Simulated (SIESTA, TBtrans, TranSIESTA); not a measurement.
**Transport through H2 in line between two Pt chains (relaxed at zero bias, lead layers held)**

The experiment to be met: platinum break junctions in hydrogen at 4.2 K show a sharp histogram peak just below 1 G0, assigned to one H2 molecule in the contact (Measurement of the conductance of a hydrogen molecule (2002), arXiv cond-mat/0208407). Aim: the current through H2 in line between two Pt chains (relaxed at zero bias, lead layers held) as the bias grows, with the potential solved under bias. The current runs along the third cell vector; the first and last atoms are layers of the leads.

Program: SIESTA 5.4.2, TranSIESTA 5.4.2 and TBtrans 5.4.2. Level of theory: PBE, numerical atomic orbitals (DZP), PseudoDojo norm-conserving files converted to PSML; Green functions with half-infinite leads, in the first sound run; inputs show where later runs differ. Results are calculated unless marked as measured.

This is a report of a sequence of runs, with most program output left out.

## Step 1: The starting structure

The cell holds 14 atoms: 12 Pt and 2 H. Cell: a = 9.000 Å, b = 9.000 Å, c = 30.156 Å, α = 90.0°, β = 90.0°, γ = 90.0°. Regions: left electrode layer, 4 atoms (4 Pt); scattering region, 6 atoms (4 Pt and 2 H); right electrode layer, 4 atoms (4 Pt). Vacuum lies along a and b. The structure's axis is c.

## Step 2: Relaxation with the leads held

Contact distances set the coupling to the leads, so they are relaxed before any transport step; the lead layers are held so that they stay copies of the electrode cell.

File RELAX.fdf:

```
SystemLabel RELAX
NumberOfAtoms 14
NumberOfSpecies 2
%block ChemicalSpeciesLabel
  1 78 Pt
  2 1 H
%endblock ChemicalSpeciesLabel
LatticeConstant 1.0 Ang
%block LatticeVectors
  9.000000 0.000000 0.000000
  0.000000 9.000000 0.000000
  0.000000 0.000000 30.155600
%endblock LatticeVectors
AtomicCoordinatesFormat Ang
%block AtomicCoordinatesAndAtomicSpecies
  4.500000 4.500000 1.200000 1
  4.500000 4.500000 3.600000 1
  4.500000 4.500000 6.000000 1
  4.500000 4.500000 8.400000 1
  4.500000 4.500000 10.800000 1
  4.500000 4.500000 13.200000 1
  4.500000 4.500000 14.652800 2
  4.500000 4.500000 15.502800 2
  4.500000 4.500000 16.955600 1
  4.500000 4.500000 19.355600 1
  4.500000 4.500000 21.755600 1
  4.500000 4.500000 24.155600 1
  4.500000 4.500000 26.555600 1
  4.500000 4.500000 28.955600 1
%endblock AtomicCoordinatesAndAtomicSpecies
XC.Functional GGA
XC.Authors PBE
PAO.BasisSize DZP
PAO.EnergyShift 0.01 Ry
PAO.SplitNorm 0.15
Mesh.Cutoff 300 Ry
ElectronicTemperature 800 K
Spin non-polarized
MaxSCFIterations 100
SCF.MustConverge false
SCF.DM.Tolerance 0.0002
SCF.H.Tolerance 0.002 eV
SCF.Mixer.Method Pulay
SCF.Mixer.Weight 0.1
SCF.Mixer.History 10
WriteMullikenPop 1
%block kgrid.MonkhorstPack
  1 0 0 0.0
  0 1 0 0.0
  0 0 3 0.0
%endblock kgrid.MonkhorstPack
MD.TypeOfRun Broyden
MD.Steps 40
MD.MaxForceTol 0.05 eV/Ang
MD.MaxDispl 0.15 Ang
Geometry.Must.Converge false
WriteForces true
WriteMDXmol true
%block Geometry.Constraints
  atom [1 -- 4]
  atom [11 -- 14]
%endblock Geometry.Constraints
```

Started as:

```bash
$ OMP_NUM_THREADS=1 mpirun -n 4 siesta RELAX.fdf > relax.out
```

Run time: 59 s. Hardware: 4 MPI ranks of Arm Neoverse V2, shared host; peak memory 1 GiB.

Step by step:

```csv
step,energy less that of the first step (eV)
1,0.0000
2,-0.4650
3,-0.6267
4,-0.8032
5,-0.8104
```

The atoms that moved most (Å):

```csv
atom,dx,dy,dz,length
Pt9,0.000,0.000,0.186,0.186
Pt6,0.000,0.000,-0.186,0.186
Pt5,0.000,0.000,-0.107,0.107
Pt10,0.000,0.000,0.107,0.107
H8,0.000,0.000,0.022,0.022
H7,0.000,0.000,-0.022,0.022
```

The relaxed structure:

```xyz
14
Lattice="9.0000 0.0000 0.0000 0.0000 9.0000 0.0000 0.0000 0.0000 30.1556" Properties=species:S:1:pos:R:3
Pt    4.5000    4.5000    1.2000
Pt    4.5000    4.5000    3.6000
Pt    4.5000    4.5000    6.0000
Pt    4.5000    4.5000    8.4000
Pt    4.5000    4.5000   10.6933
Pt    4.5000    4.5000   13.0143
H     4.5000    4.5000   14.6311
H     4.5000    4.5000   15.5245
Pt    4.5000    4.5000   17.1413
Pt    4.5000    4.5000   19.4623
Pt    4.5000    4.5000   21.7556
Pt    4.5000    4.5000   24.1556
Pt    4.5000    4.5000   26.5556
Pt    4.5000    4.5000   28.9556
```

Numbers from this step:

- free energy: -42616.0272 eV
- Fermi energy: -5.047 eV
- orbitals: 238
- largest force component on a free atom: 0.03086 eV/Å
- geometry steps: 6

The path lists 5 of the run's 6 geometries; the energy of the last one is missing from the table. From the first geometry to the last the energy changes by -0.812 eV.

## Step 3: Bulk run of the lead

This step: PBE, numerical atomic orbitals (DZP), PseudoDojo norm-conserving files converted to PSML; periodic bulk run (SIESTA 5.4.2).

System of this step: principal layer of the lead. The cell holds 4 atoms: 4 Pt. Cell: a = 9.000 Å, b = 9.000 Å, c = 9.600 Å, α = 90.0°, β = 90.0°, γ = 90.0°. Vacuum lies along a and b. The structure's axis is c.

The half-infinite leads enter through self-energies, which come from the Hamiltonian of one bulk principal layer. This run also gives the lead's Fermi level, to which the junction is matched.

File ELEC.fdf:

```
SystemLabel ELEC
NumberOfAtoms 4
NumberOfSpecies 2
%block ChemicalSpeciesLabel
  1 78 Pt
  2 1 H
%endblock ChemicalSpeciesLabel
LatticeConstant 1.0 Ang
%block LatticeVectors
  9.000000 0.000000 0.000000
  0.000000 9.000000 0.000000
  0.000000 0.000000 9.600000
%endblock LatticeVectors
AtomicCoordinatesFormat Ang
%block AtomicCoordinatesAndAtomicSpecies
  4.500000 4.500000 1.200000 1
  4.500000 4.500000 3.600000 1
  4.500000 4.500000 6.000000 1
  4.500000 4.500000 8.400000 1
%endblock AtomicCoordinatesAndAtomicSpecies
XC.Functional GGA
XC.Authors PBE
PAO.BasisSize DZP
PAO.EnergyShift 0.01 Ry
PAO.SplitNorm 0.15
Mesh.Cutoff 300 Ry
ElectronicTemperature 300 K
Spin non-polarized
MaxSCFIterations 200
SCF.MustConverge true
SCF.DM.Tolerance 0.0001
SCF.H.Tolerance 0.001 eV
SCF.Mixer.Method Pulay
SCF.Mixer.Weight 0.1
SCF.Mixer.History 10
WriteMullikenPop 1
%block kgrid.MonkhorstPack
  1 0 0 0.0
  0 1 0 0.0
  0 0 32 0.0
%endblock kgrid.MonkhorstPack
Diag.ParallelOverK true
TS.HS.Save true
TS.DE.Save true
```

Started as:

```bash
$ OMP_NUM_THREADS=1 mpirun -n 4 siesta ELEC.fdf > main.lead.out
```

Elapsed: 3.3 s, on 4 MPI ranks; peak memory 0.71 GiB.

Numbers from this step:

```yaml
free_energy: -14195.3203 eV
fermi_energy: -5.133 eV
orbitals: 76
largest_coupling_past_the_next_principal_layer: 0 eV
```

SIESTA lists orbital radii in bohr. The longest on the lead's atoms, 6.39 bohr, is 3.38 Å, so two such orbitals overlap up to 6.77 Å; the nearest atoms of layers two apart are 12.00 Å apart. The projectors of the pseudopotentials let the Hamiltonian reach a little farther than the overlap.

The open system couples each principal layer to its neighbours alone. The stored Hamiltonian has no element past the next layer.

## Step 4: The junction at zero bias, case first run

This step: PBE, numerical atomic orbitals (DZP), PseudoDojo norm-conserving files converted to PSML; open system by non-equilibrium Green functions (TranSIESTA 5.4.2).

System of this step: H2 in line between two Pt chains as built, then relaxed. The cell holds 14 atoms: 12 Pt and 2 H. Cell: a = 9.000 Å, b = 9.000 Å, c = 30.156 Å, α = 90.0°, β = 90.0°, γ = 90.0°. Regions: left electrode layer, 4 atoms (4 Pt); scattering region, 6 atoms (4 Pt and 2 H); right electrode layer, 4 atoms (4 Pt). Vacuum lies along a and b. The structure's axis is c.

The scattering region is made self-consistent with the leads attached; the density comes from a contour in the complex plane, and the charge is free to flow in or out.

File DEV.fdf:

```
SystemLabel DEV
NumberOfAtoms 14
NumberOfSpecies 2
%block ChemicalSpeciesLabel
  1 78 Pt
  2 1 H
%endblock ChemicalSpeciesLabel
LatticeConstant 1.0 Ang
%block LatticeVectors
  9.000000 0.000000 0.000000
  0.000000 9.000000 0.000000
  0.000000 0.000000 30.155600
%endblock LatticeVectors
AtomicCoordinatesFormat Ang
%block AtomicCoordinatesAndAtomicSpecies
  4.500000 4.500000 1.200000 1
  4.500000 4.500000 3.600000 1
  4.500000 4.500000 6.000000 1
  4.500000 4.500000 8.400000 1
  4.500000 4.500000 10.693269 1
  4.500000 4.500000 13.014258 1
  4.500000 4.500000 14.631070 2
  4.500000 4.500000 15.524540 2
  4.500000 4.500000 17.141349 1
  4.500000 4.500000 19.462319 1
  4.500000 4.500000 21.755600 1
  4.500000 4.500000 24.155600 1
  4.500000 4.500000 26.555600 1
  4.500000 4.500000 28.955600 1
%endblock AtomicCoordinatesAndAtomicSpecies
XC.Functional GGA
XC.Authors PBE
PAO.BasisSize DZP
PAO.EnergyShift 0.01 Ry
PAO.SplitNorm 0.15
Mesh.Cutoff 300 Ry
ElectronicTemperature 300 K
Spin non-polarized
MaxSCFIterations 200
SCF.MustConverge true
SCF.DM.Tolerance 0.002
SCF.H.Tolerance 0.03 eV
TS.SCF.DM.Tolerance 0.0001
TS.SCF.H.Tolerance 2.205e-04 Ry
SCF.Mixer.Method Pulay
SCF.Mixer.Weight 0.1
SCF.Mixer.History 10
WriteMullikenPop 1
%block kgrid.MonkhorstPack
  1 0 0 0.0
  0 1 0 0.0
  0 0 5 0.0
%endblock kgrid.MonkhorstPack
%block TS.Elecs
  Left
  Right
%endblock TS.Elecs
%block TS.Elec.Left
  HS ELEC.TSHS
  DM-init bulk
  chemical-potential Left
  semi-inf-direction -A3
  electrode-position 1
  bulk true
  Eta 0.0001 eV
  Out-of-core true
  tbt.Out-of-core false
%endblock TS.Elec.Left
%block TS.Elec.Right
  HS ELEC.TSHS
  DM-init bulk
  chemical-potential Right
  semi-inf-direction +A3
  electrode-position end -1
  bulk true
  Eta 0.0001 eV
  Out-of-core true
  tbt.Out-of-core false
%endblock TS.Elec.Right
%block TS.ChemPots
  Left
  Right
%endblock TS.ChemPots
%block TS.ChemPot.Left
  mu V/2
  contour.eq
    begin
      C-Left
      T-Left
    end
%endblock TS.ChemPot.Left
%block TS.Contour.C-Left
  part circle
  from -120.0 eV + V/2 to -10 kT + V/2
  points 40
  method g-legendre
%endblock TS.Contour.C-Left
%block TS.Contour.T-Left
  part tail
  from prev to inf
  points 10
  method g-fermi
%endblock TS.Contour.T-Left
%block TS.ChemPot.Right
  mu -V/2
  contour.eq
    begin
      C-Right
      T-Right
    end
%endblock TS.ChemPot.Right
%block TS.Contour.C-Right
  part circle
  from -120.0 eV - V/2 to -10 kT - V/2
  points 40
  method g-legendre
%endblock TS.Contour.C-Right
%block TS.Contour.T-Right
  part tail
  from prev to inf
  points 10
  method g-fermi
%endblock TS.Contour.T-Right
TS.Elecs.Neglect.Principal true
TS.Contours.Eq.Pole 2.5 eV
%block TS.Contours.nEq
  neq
%endblock TS.Contours.nEq
%block TS.Contour.nEq.neq
  part line
  from -|V|/2 - 5 kT to |V|/2 + 5 kT
  delta 0.02 eV
  method mid-rule
%endblock TS.Contour.nEq.neq
SaveElectrostaticPotential true
DM.UseSaveDM true
SolutionMethod transiesta
TS.Voltage 0 eV
TS.SCF.dQ.Converge false
TS.Contours.nEq.Eta 0.005 eV
```

Started as:

```bash
$ OMP_NUM_THREADS=1 mpirun -n 4 siesta DEV.fdf > main.scf0.out
```

Run time: 21 s. Hardware: 4 MPI ranks; peak memory 1 GiB.

This step gave:

| Item | Value |
| --- | --- |
| orbitals | 238 |
| excess charge of the open region | 0.0198 e |

The open region is not held to a fixed charge; it ends 0.020 electron over neutrality, which is small.

## Step 5: T(E) at 0 V, case first run

This step: PBE, numerical atomic orbitals (DZP), PseudoDojo norm-conserving files converted to PSML; open system by non-equilibrium Green functions (TBtrans 5.4.2).

T(E) comes from the Green function of the saved Hamiltonian with both leads attached, energy by energy.

File TBT.fdf:

```
TS.Voltage 0 eV
%block TBT.k
  1 0 0 0.0
  0 1 0 0.0
  0 0 1 0.0
%endblock TBT.k
%block TBT.Contour.line
  from -2.0125 eV to 2.0125 eV
  delta 0.025 eV
  method mid-rule
%endblock TBT.Contour.line
TBT.T.Bulk true
TBT.DOS.Gf true
TBT.T.Eig 3
TBT.Elecs.Eta 0.0001 eV
TBT.DOS.A true
TBT.Current.Orb true
%include DEV.fdf
```

Started as:

```bash
$ OMP_NUM_THREADS=1 mpirun -n 4 tbtrans TBT.fdf > main.tbt0.out
```

The job ended after 2.5 s (4 MPI ranks; peak memory 0.18 GiB).

This step gave:

* transmission at the Fermi level: 0.9390
* open channels of the lead: 3.998
* conductance: 0.9402 G₀
* thermopower: -1.865 μV/K

One spin. The transmission by energy, zero at the Fermi level:

```
energy (eV)  transmission
     -2.000         0.997
     -1.800          1.02
     -1.600          1.03
     -1.400          1.04
     -1.200          1.04
     -1.150          1.04
     -1.000          1.04
     -0.800          1.02
     -0.600         0.978
     -0.400         0.930
     -0.200         0.913
      0.000         0.939
      0.200          1.01
      0.300          1.09
      0.400         0.677
      0.600         0.915
      0.700          1.06
      0.800         0.874
      1.000         0.942
      1.200         0.978
      1.400         0.994
      1.600         1.000
      1.800         0.999
      2.000         0.996
```

Mulliken DOS an atom, one spin over height of the atomic layer and energy from the Fermi level.

Ten even steps from '_' (0.03 states/eV) to '@' (4.18 states/eV), each cell a mean:
```
____________
____________
____________
____________
____________
____________
____________
::..____..::
....____....
--..____..--
::..____..::
....____....
::@@____@@::
..++____++..
::--____--::
::::____::::
::::____::::
..::____::..
..::____::..
--::____::--
__..____..__
__..____..__
```
Columns: height of the atomic layer (Å) from 10.7 to 19.5 (not evenly spaced); rows upwards: energy from the Fermi level (eV) from -2 to 2.

One spin. Table of open channels of the lead by energy, zero at the Fermi level:

energy (eV), open channels of the lead and a bar from the least value:
```
   -2.000       3.00 ############
   -1.900       3.00 ############
   -1.800       3.00 ############
   -1.700       3.00 ############
   -1.600       4.00 ##################
   -1.500       4.00 ##################
   -1.400       4.00 ##################
   -1.300       4.00 ##################
   -1.200       4.00 ##################
   -1.100       5.99 ##############################
   -1.000       5.99 ##############################
   -0.900       5.99 ##############################
   -0.800       5.99 ##############################
   -0.700       5.99 ##############################
   -0.600       5.99 ##############################
   -0.500       5.99 ##############################
   -0.400       5.99 ##############################
   -0.300       5.99 ##############################
   -0.200       4.00 ##################
   -0.100       4.00 ##################
    0.000       4.00 ##################
    0.100       4.00 ##################
    0.200       4.00 ##################
    0.300       4.00 ##################
    0.400       3.00 ############
    0.500       3.00 ############
    0.600       3.00 ############
    0.700       3.00 ############
    0.800       1.00 
    0.900       1.00 
    1.000       1.00 
    1.100       1.00 
    1.200       1.00 
    1.300       1.00 
    1.400       1.00 
    1.500       1.00 
    1.600       1.00 
    1.700       1.00 
    1.800       1.00 
    1.900       1.00 
    2.000       1.00
```

The density of states, device has structure finer than the step of the table below, so its rows give means over 0.1 eV, whole bins alone (the curve runs from -2 to 2 eV). Peaks (eV: height): -1.62: 11.3, -0.23: 15.8, 0.33: 8.56.

One spin; device region. Table of density of states, device by energy, zero at the Fermi level; means over each step:

```csv
energy (eV),"density of states, device (states/eV)"
-1.9,1.59
-1.8,1.71
-1.7,2.22
-1.6,6.46
-1.5,3.81
-1.4,3.33
-1.3,3.22
-1.2,3.09
-1.1,4.33
-1.0,4.82
-0.9,4.77
-0.8,4.73
-0.7,4.75
-0.6,4.91
-0.5,5.38
-0.4,6.70
-0.3,10.3
-0.2,8.50
-0.1,3.08
0.0,3.23
0.1,3.49
0.2,3.98
0.3,5.73
0.4,3.06
0.5,3.02
0.6,3.37
0.7,3.51
0.8,0.530
0.9,0.494
1.0,0.465
1.1,0.440
1.2,0.418
1.3,0.400
1.4,0.384
1.5,0.371
1.6,0.360
1.7,0.350
1.8,0.342
1.9,0.336
```

Eigenchannel transmission against energy, zero at the Fermi level:

```csv
energy (eV),channel 1,channel 2,channel 3
-2.000,0.982,0.00783,0.00783
-1.900,0.991,0.00964,0.00964
-1.800,0.998,0.0117,0.0117
-1.700,0.995,0.0138,0.0138
-1.600,0.998,0.0159,0.0159
-1.500,0.999,0.0178,0.0178
-1.400,0.998,0.0195,0.0195
-1.300,0.997,0.0208,0.0208
-1.200,0.996,0.0217,0.0217
-1.100,0.995,0.0222,0.0222
-1.000,0.991,0.0224,0.0224
-0.900,0.984,0.0224,0.0224
-0.800,0.972,0.0223,0.0223
-0.700,0.953,0.0221,0.0221
-0.600,0.929,0.0219,0.0219
-0.500,0.902,0.0219,0.0219
-0.400,0.880,0.0219,0.0219
-0.300,0.865,0.0222,0.0222
-0.200,0.861,0.0228,0.0228
-0.100,0.867,0.0238,0.0238
0.000,0.882,0.0253,0.0253
0.100,0.907,0.0274,0.0274
0.200,0.944,0.0305,0.0305
0.300,1.000,0.0350,0.0350
0.400,0.593,0.0421,0.0421
0.500,0.688,0.0539,0.0539
0.600,0.763,0.0761,0.0761
0.700,0.825,0.118,0.118
0.800,0.874,9.7e-9,9.7e-9
0.900,0.913,6.8e-10,6.8e-10
1.000,0.942,1.6e-10,1.6e-10
1.100,0.963,5.6e-11,5.6e-11
1.200,0.978,2.5e-11,2.5e-11
1.300,0.988,1.3e-11,1.3e-11
1.400,0.994,7.9e-12,7.9e-12
1.500,0.998,5.1e-12,5.1e-12
1.600,1.000,3.5e-12,3.5e-12
1.700,1.000,2.6e-12,2.6e-12
1.800,0.999,2.0e-12,2.0e-12
1.900,0.998,1.6e-12,1.6e-12
2.000,0.996,1.4e-12,1.4e-12
```

The conductance is 0.940 G0. The largest eigenchannels at the Fermi level pass 0.88, 0.025 and 0.025. By hand: With G0 = 2e²/h = 77.48 µS, G = 0.940 × 77.48 µS = 72.9 µS, a resistance of 13.7 kΩ. Mott's formula S = −(π²k²T/3e) d ln T/dE has the factor 7.33 µV/K × eV at 300 K; T(−0.05 eV) = 0.9285 and T(+0.05 eV) = 0.9522 give a slope of 0.253 per eV and S ≈ -1.85 µV/K, against -1.86 from the full integral.

## Step 6: Self-consistent junction under bias, bias -0.3 V

This step: PBE, numerical atomic orbitals (DZP), PseudoDojo norm-conserving files converted to PSML; open system by non-equilibrium Green functions (TranSIESTA 5.4.2).

The lower lead's level is set to -0.15 eV and the upper one's to +0.15 eV. The run starts from the density of the voltage before, since a large jump in bias often fails to converge.

DEV.fdf, as its differences from that of step 4:

```diff
@@ -38,3 +38,3 @@
 Spin non-polarized
-MaxSCFIterations 200
+MaxSCFIterations 120
 SCF.MustConverge true
@@ -43,6 +43,6 @@
 TS.SCF.DM.Tolerance 0.0001
-TS.SCF.H.Tolerance 2.205e-04 Ry
+TS.SCF.H.Tolerance 3.675e-04 Ry
 SCF.Mixer.Method Pulay
 SCF.Mixer.Weight 0.1
-SCF.Mixer.History 10
+SCF.Mixer.History 4
 WriteMullikenPop 1
@@ -137,3 +137,3 @@
 SolutionMethod transiesta
-TS.Voltage 0 eV
+TS.Voltage -0.3 eV
 TS.SCF.dQ.Converge false
```

Started as:

```bash
$ OMP_NUM_THREADS=1 mpirun -n 4 siesta DEV.fdf > main.scf-0.3.out
```

The job ended after 10 s (4 MPI ranks; peak memory 1 GiB).

Numbers from this step:

* excess charge of the open region: 0.019 e

Electrostatic, mean over the points within 1.5 Å of the atoms' projections. Table of potential energy less that at 0 V, bias -0.3 V by z:

```csv
z (Å),"potential energy less that at 0 V, bias -0.3 V (eV)"
0,-0.150
1,-0.146
2,-0.142
3,-0.139
4,-0.135
5,-0.132
6,-0.131
7,-0.132
8,-0.139
9,-0.143
10,-0.138
11,-0.0901
12,-0.113
13,-0.134
14,-0.0829
15,-0.00294
16,0.0712
17,0.133
18,0.121
19,0.110
20,0.143
21,0.131
22,0.127
23,0.126
24,0.127
25,0.130
26,0.134
27,0.138
28,0.142
29,0.146
30,0.150
```

The open region is not held to a fixed charge; it ends 0.019 electron over neutrality, which is small.

(Continued in part 2 of 3.)

[Logs are printed without paths, hosts, clocks, repeated set-up lines and the standing remarks that a program may print on its own settings, such as how far it seeks lower states.]

[Hosts, paths, dates, database ids (printed as entryN), source tags and the programs' standing remarks are cut or masked in the printed files.]
